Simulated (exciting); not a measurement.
# Electron–core-hole interaction in the La L₃ spectrum of LaF3

Aim: the La L₃ absorption edge of LaF3 with the electron–hole interaction treated explicitly, and what each term of the kernel does.

Method: X-ray absorption, core-level Bethe-Salpeter equation, exchange and statically screened direct term, Tamm-Dancoff, all-electron LAPW+lo LDA, in exciting sodium.

This is a report of a sequence of runs, with most program output left out.

## Step 1: Starting point

The structure is cubic, space group Fm-3m (No. 225). Conventional cell: a = 5.863 Å, b = 5.863 Å, c = 5.863 Å, α = 90.00°, β = 90.00°, γ = 90.00°. Nearest to La lie 14 F at 2.54 to 2.93 Å. F has 4 La at 2.54 Å and 4 F at 2.54 Å nearest. Nearest to F lie 8 F at 2.54 Å and 6 La at 2.93 Å. Farther neighbours and most contacts between anions are not listed.

As a file:

```cif
data_structure
_symmetry_space_group_name_H-M 'P 1'
_symmetry_Int_Tables_number 1
_cell_length_a 4.1460
_cell_length_b 4.1460
_cell_length_c 4.1460
_cell_angle_alpha 60.000
_cell_angle_beta 60.000
_cell_angle_gamma 60.000
_cell_volume 50.39
loop_
_atom_site_label
_atom_site_type_symbol
_atom_site_fract_x
_atom_site_fract_y
_atom_site_fract_z
_atom_site_occupancy
La1 La 0.00000 0.00000 0.00000 1
F2 F 0.75000 0.75000 0.75000 1
F3 F 0.25000 0.25000 0.25000 1
F4 F 0.50000 0.50000 0.50000 1
```

Differences between curves are given as r.m.s. difference over r.m.s. height.

## Step 2: Ground state

The species files are the program's own, with muffin-tin radii set in the input.

The input, input.xml:

```
<input>
  <title>LaF3</title>
  <structure speciespath="." autormt="false" epslat="1.0e-5">
    <crystal>
      <basevect>0.0000000000 5.5399929155 5.5399929155</basevect>
      <basevect>5.5399929155 0.0000000000 5.5399929155</basevect>
      <basevect>5.5399929155 5.5399929155 0.0000000000</basevect>
    </crystal>
    <species speciesfile="La.xml" rmt="2.464">
      <atom coord="0.0000000000 0.0000000000 0.0000000000"/>
    </species>
    <species speciesfile="F.xml" rmt="2.190">
      <atom coord="0.7500000000 0.7500000000 0.7500000000"/>
      <atom coord="0.2500000000 0.2500000000 0.2500000000"/>
      <atom coord="0.5000000000 0.5000000000 0.5000000000"/>
    </species>
  </structure>
  <groundstate do="fromscratch" xctype="LDA_PW" ngridk="4 4 4" rgkmax="7" gmaxvr="14" nempty="8" swidth="0.001" maxscl="100" epsengy="1e-5"/>
</input>
```

Run with:

```sh
> OMP_NUM_THREADS=1 mpirun -n 2 exciting
```

Elapsed: 27 s, on 2 MPI ranks of Arm Neoverse V1, shared host.

The warnings file holds hints only, no warning.

The mesh shows a gap of 5.06 eV. Core levels (Dirac, from the valence top):

```tsv
atom	level	energy (eV)
La	2p3/2	-5386.1
La	3s1/2	-1306.5
La	3p1/2	-1159.7
La	3p3/2	-1079.3
La	3d3/2	-821.1
La	3d5/2	-803.9
La	4s1/2	-255.7
La	4p1/2	-201.7
La	4p3/2	-184.4
La	4d3/2	-95.7
La	4d5/2	-92.7
```

## Step 3: A richer basis for the empty states

Each species file gets more local orbitals, built from u and its energy derivative at 0.15 Ha and u at 0.9 Ha.

input.xml is that of step 2.

The input, SPECIES.xml, added lines:

```
<lo l="L">  <!-- L = 0, 1, 2, and 3 from Cs on -->
  <wf matchingOrder="0" trialEnergy="0.1500" searchE="false"/>
  <wf matchingOrder="1" trialEnergy="0.1500" searchE="false"/>
  <wf matchingOrder="0" trialEnergy="0.9000" searchE="false"/>
</lo>
```

Run with:

```sh
> OMP_NUM_THREADS=1 mpirun -n 2 exciting
```

Run time: 28 s. Hardware: 2 MPI ranks.

Against the first ground state the total energy moves by -21 meV an atom and the gap by -0.05 eV.

## Step 4: Screening, kernels and BSE for La atom 1

The absorber has 8 F at 2.54 Å and 6 F at 2.93 Å (cube and octahedron, as in bcc, site symmetry m-3m).

Changes to input.xml since step 3:

```diff
@@ -17,3 +17,19 @@
   </structure>
-  <groundstate do="fromscratch" xctype="LDA_PW" ngridk="4 4 4" rgkmax="7" gmaxvr="14" nempty="8" swidth="0.001" maxscl="100" epsengy="1e-5"/>
+  <groundstate do="skip" xctype="LDA_PW" ngridk="4 4 4" rgkmax="7" gmaxvr="14" nempty="8" swidth="0.001" maxscl="100" epsengy="1e-5"/>
+  <xs xstype="BSE" ngridk="3 3 3" ngridq="3 3 3" vkloff="0.097 0.273 0.493" rgkmax="7" nempty="36" gqmax="3" lmaxapwwf="5" lmaxemat="3" broad="0.06284" tevout="true">
+    <energywindow intv="197.678 199.295" points="439"/>
+    <screening screentype="full" nempty="54"/>
+    <BSE xas="true" xasspecies="1" xasatom="1" xasedge="L3" bsetype="singlet" nstlxas="1 32"/>
+    <qpointset>
+      <qpoint>0 0 0</qpoint>
+    </qpointset>
+    <plan>
+      <doonly task="xsgeneigvec"/>
+      <doonly task="writepmatxs"/>
+      <doonly task="scrgeneigvec"/>
+      <doonly task="scrwritepmat"/>
+      <doonly task="screen"/>
+      <doonly task="scrcoulint"/>
+    </plan>
+  </xs>
 </input>
```

The input, input.xml for the exchange start (cutoff and plan only):

```
  gqmax="2"
  <plan>
    <doonly task="exccoulint"/>
  </plan>
```

The input, input.xml for the last start (plan only):

```
  <plan>
    <doonly task="bse"/>
  </plan>
```

Run with:

```sh
> OMP_NUM_THREADS=1 mpirun -n 2 exciting
> OMP_NUM_THREADS=1 mpirun -n 2 exciting
> OMP_NUM_THREADS=2 exciting
```

The job ended after 14 min (2 MPI ranks).

Wall time by task: xsgeneigvec 5.8 s, writepmatxs 11 s, scrgeneigvec 3.9 s, scrwritepmat 3.5 s, screen 31 s, scrcoulint 1.9 min, exccoulint 10 min, bse 35 s.

The La L₃ spectrum of La atom 1 (energy from the Kohn–Sham onset, core level to the lowest empty state found on the meshes used, 5391.10 eV; the ground-state mesh sets it, and the shifted mesh has its lowest transition 0.02 eV above it; Im ε scaled to the maximum of the singlet run; cut below the end of the band set):

```tsv
E (eV)	Im ε
-12.0	0.03
-11.5	0.03
-11.0	0.03
-10.5	0.03
-10.0	0.04
-9.5	0.04
-9.0	0.05
-8.5	0.05
-8.0	0.06
-7.5	0.07
-7.0	0.08
-6.5	0.09
-6.0	0.10
-5.5	0.12
-5.0	0.15
-4.5	0.18
-4.0	0.23
-3.5	0.29
-3.0	0.38
-2.5	0.49
-2.0	0.65
-1.5	0.82
-1.0	0.95
-0.5	1.00
0.0	0.94
0.5	0.81
1.0	0.66
1.5	0.53
2.0	0.43
2.5	0.35
3.0	0.29
3.5	0.24
4.0	0.20
4.5	0.17
5.0	0.15
5.5	0.13
6.0	0.12
6.5	0.11
7.0	0.11
7.5	0.10
8.0	0.10
8.5	0.10
9.0	0.10
9.5	0.10
10.0	0.11
10.5	0.11
11.0	0.13
11.5	0.14
12.0	0.15
12.5	0.16
13.0	0.18
13.5	0.19
14.0	0.20
14.5	0.21
15.0	0.22
15.5	0.23
16.0	0.23
16.5	0.22
17.0	0.21
17.5	0.19
18.0	0.17
18.5	0.16
19.0	0.15
19.5	0.14
20.0	0.14
20.5	0.14
21.0	0.14
21.5	0.14
22.0	0.14
22.5	0.14
23.0	0.14
23.5	0.14
24.0	0.14
24.5	0.13
25.0	0.13
```

Maxima (height): -0.5 eV (1.00) and 15.8 eV (0.23).

The Hamiltonian has 3456 rows. The lowest groups of eigenvalues and the brightest ones, on the scale above (the program counts from the shifted mesh's onset, 0.02 eV higher). Core spinors bring spin-forbidden partners, so dark means forbidden by spin or by symmetry, and the shifted mesh splits states that symmetry would keep together:

```tsv
energy (eV)	states within 10 meV	relative strength
-15.087	4	dark
-15.050	4	dark
-15.033	4	dark
-15.022	8	dark
-15.010	4	dark
-14.981	4	dark
-1.198	8	1.00
-0.627	14	0.058
-0.617	22	0.079
-0.584	20	0.044
-0.142	6	0.83
-0.130	6	0.53
15.691	8	0.044
```

## Step 5: Independent particles

Changes to input.xml since step 4:

```diff
@@ -21,3 +21,3 @@
     <screening screentype="full" nempty="54"/>
-    <BSE xas="true" xasspecies="1" xasatom="1" xasedge="L3" bsetype="singlet" nstlxas="1 32"/>
+    <BSE xas="true" xasspecies="1" xasatom="1" xasedge="L3" bsetype="IP" nstlxas="1 32"/>
     <qpointset>
@@ -26,8 +26,3 @@
     <plan>
-      <doonly task="xsgeneigvec"/>
-      <doonly task="writepmatxs"/>
-      <doonly task="scrgeneigvec"/>
-      <doonly task="scrwritepmat"/>
-      <doonly task="screen"/>
-      <doonly task="scrcoulint"/>
+      <doonly task="bse"/>
     </plan>
```

Run with:

```sh
> OMP_NUM_THREADS=2 exciting
```

Run time: 3 s. Hardware: 2 threads.

Maxima (height): 3.4 eV (0.83) and 18.1 eV (0.26). The spectrum differs from the singlet run by 85 % r.m.s. Moving the earlier curve by +3.9 eV leaves 15 %. The highest maximum lies at 3.4 eV (0.83), against -0.5 eV (1.00).

## Step 6: Exchange alone

Changes to input.xml since step 5:

```diff
@@ -21,3 +21,3 @@
     <screening screentype="full" nempty="54"/>
-    <BSE xas="true" xasspecies="1" xasatom="1" xasedge="L3" bsetype="IP" nstlxas="1 32"/>
+    <BSE xas="true" xasspecies="1" xasatom="1" xasedge="L3" bsetype="RPA" nstlxas="1 32"/>
     <qpointset>
```

Run with:

```sh
> OMP_NUM_THREADS=2 exciting
```

The job ended after 36 s (2 threads).

Maxima (height): 3.4 eV (0.83) and 18.1 eV (0.26). The spectrum is that of the independent-particle run within 1 %.

## Step 7: Local-field cutoff

Changed against the first singlet run: cutoff of the screened term (bohr⁻¹) from 3 to 2.

Changes to input.xml since step 6:

```diff
@@ -18,6 +18,6 @@
   <groundstate do="skip" xctype="LDA_PW" ngridk="4 4 4" rgkmax="7" gmaxvr="14" nempty="8" swidth="0.001" maxscl="100" epsengy="1e-5"/>
-  <xs xstype="BSE" ngridk="3 3 3" ngridq="3 3 3" vkloff="0.097 0.273 0.493" rgkmax="7" nempty="36" gqmax="3" lmaxapwwf="5" lmaxemat="3" broad="0.06284" tevout="true">
+  <xs xstype="BSE" ngridk="3 3 3" ngridq="3 3 3" vkloff="0.097 0.273 0.493" rgkmax="7" nempty="36" gqmax="2" lmaxapwwf="5" lmaxemat="3" broad="0.06284" tevout="true">
     <energywindow intv="197.678 199.295" points="439"/>
     <screening screentype="full" nempty="54"/>
-    <BSE xas="true" xasspecies="1" xasatom="1" xasedge="L3" bsetype="RPA" nstlxas="1 32"/>
+    <BSE xas="true" xasspecies="1" xasatom="1" xasedge="L3" bsetype="singlet" nstlxas="1 32"/>
     <qpointset>
@@ -26,3 +26,6 @@
     <plan>
-      <doonly task="bse"/>
+      <doonly task="xsgeneigvec"/>
+      <doonly task="screen"/>
+      <doonly task="scrcoulint"/>
+      <doonly task="exccoulint"/>
     </plan>
```

The input, input.xml for the last start (plan only):

```
  <plan>
    <doonly task="bse"/>
  </plan>
```

Run with:

```sh
> OMP_NUM_THREADS=1 mpirun -n 2 exciting
> OMP_NUM_THREADS=2 exciting
```

It took 13 min on 2 MPI ranks.

These settings are cheaper. Against the singlet run the r.m.s. difference is 23 %. Moving the earlier curve by -0.7 eV leaves 5 %. The highest maximum lies at -1.2 eV (1.05), against -0.5 eV (1.00). The first bright state moves from -1.20 to -1.77 eV. The kernels miss the short-range part of the Coulomb interaction, its components above their cutoff.

```tsv
E (eV)	first run	this run
-12.0	0.03	0.03
-11.0	0.03	0.04
-10.0	0.04	0.04
-9.0	0.05	0.06
-8.0	0.06	0.07
-7.0	0.08	0.10
-6.0	0.10	0.13
-5.0	0.15	0.20
-4.0	0.23	0.32
-3.0	0.38	0.56
-2.0	0.65	0.91
-1.0	0.95	1.05
0.0	0.94	0.79
1.0	0.66	0.49
2.0	0.43	0.32
3.0	0.29	0.23
4.0	0.20	0.16
5.0	0.15	0.13
6.0	0.12	0.11
7.0	0.11	0.10
8.0	0.10	0.09
9.0	0.10	0.09
10.0	0.11	0.10
11.0	0.13	0.12
12.0	0.15	0.14
13.0	0.18	0.17
14.0	0.20	0.19
15.0	0.22	0.21
16.0	0.23	0.21
17.0	0.21	0.18
18.0	0.17	0.15
19.0	0.15	0.13
20.0	0.14	0.13
21.0	0.14	0.13
22.0	0.14	0.13
23.0	0.14	0.13
24.0	0.14	0.13
25.0	0.13	0.12
```

## Step 8: The levels of theory side by side

```tsv
level	curve passes 0.15 (eV)	highest maximum (eV)	its height
IP	-0.9	3.4	0.83
RPA	-0.9	3.4	0.83
singlet	-4.9	-0.5	1.00
```

```tsv
E (eV)	IP	RPA	singlet
-12.0	0.01	0.01	0.03
-11.0	0.02	0.02	0.03
-10.0	0.02	0.02	0.04
-9.0	0.02	0.02	0.05
-8.0	0.03	0.03	0.06
-7.0	0.03	0.03	0.08
-6.0	0.04	0.04	0.10
-5.0	0.04	0.04	0.15
-4.0	0.06	0.06	0.23
-3.0	0.07	0.07	0.38
-2.0	0.10	0.10	0.65
-1.0	0.15	0.15	0.95
0.0	0.23	0.23	0.94
1.0	0.37	0.37	0.66
2.0	0.61	0.61	0.43
3.0	0.81	0.81	0.29
4.0	0.79	0.79	0.20
5.0	0.59	0.59	0.15
6.0	0.37	0.37	0.12
7.0	0.24	0.24	0.11
8.0	0.18	0.18	0.10
9.0	0.15	0.15	0.10
10.0	0.13	0.13	0.11
11.0	0.13	0.13	0.13
12.0	0.13	0.13	0.15
13.0	0.15	0.15	0.18
14.0	0.16	0.16	0.20
15.0	0.18	0.18	0.22
16.0	0.21	0.21	0.23
17.0	0.24	0.24	0.21
18.0	0.26	0.26	0.17
19.0	0.25	0.25	0.15
20.0	0.21	0.21	0.14
21.0	0.19	0.19	0.14
22.0	0.18	0.18	0.14
23.0	0.18	0.18	0.14
24.0	0.19	0.19	0.14
25.0	0.20	0.20	0.13
```

## Step 9: What came out

* absorber and edge: La L₃, atom 1
* surroundings: 8 F at 2.54 Å and 6 F at 2.93 Å (cube and octahedron, as in bcc, site symmetry m-3m)
* first bright state: -1.20 eV from the Kohn–Sham onset, on this mesh
* highest maximum: -0.5 eV
* cost of the BSE run: 14 min on 2 MPI ranks of Arm Neoverse V1, shared host; the last task ran on as many threads

**Reading.** Is a core exciton bound? Yes on this mesh: the first bright state (over 5 % of the brightest) lies at -1.20 eV from the Kohn–Sham onset; weaker or dark states reach down to -15.09 eV. Exchange alone changes the independent-particle spectrum by 0.0 % r.m.s. Binding energies aren't converged on 27 k points, and fine structure above the first lines is partly noise of the mesh. Exchange and the short-range direct term aren't converged in the kernel cutoff. The zero comes from the unshifted 4×4×4 ground-state mesh; it is exact only where the band minimum lies on that mesh. The conduction states carry no spin here, so the exchange coupling to the spinor core hole is only partly held. This core level is treated alone, with no coupling to its spin–orbit partner. The Kohn–Sham onset, 5391 eV, is no photon energy (tabulated edge of the element: 5483 eV): the scale needs a rigid shift. Bands and screening come from semilocal DFT, whose small gap overscreens. Vibrations and energy-dependent lifetimes are left out. The structure is a Materials Project entry, computed there, and may be a hypothetical form.

[Logs are printed without paths, hosts, clocks, repeated set-up lines and the standing remarks that a program may print on its own settings, such as how far it seeks lower states.]

[Hosts, paths, dates, database ids (printed as entryN), source tags and the programs' standing remarks are cut or masked in the printed files.]
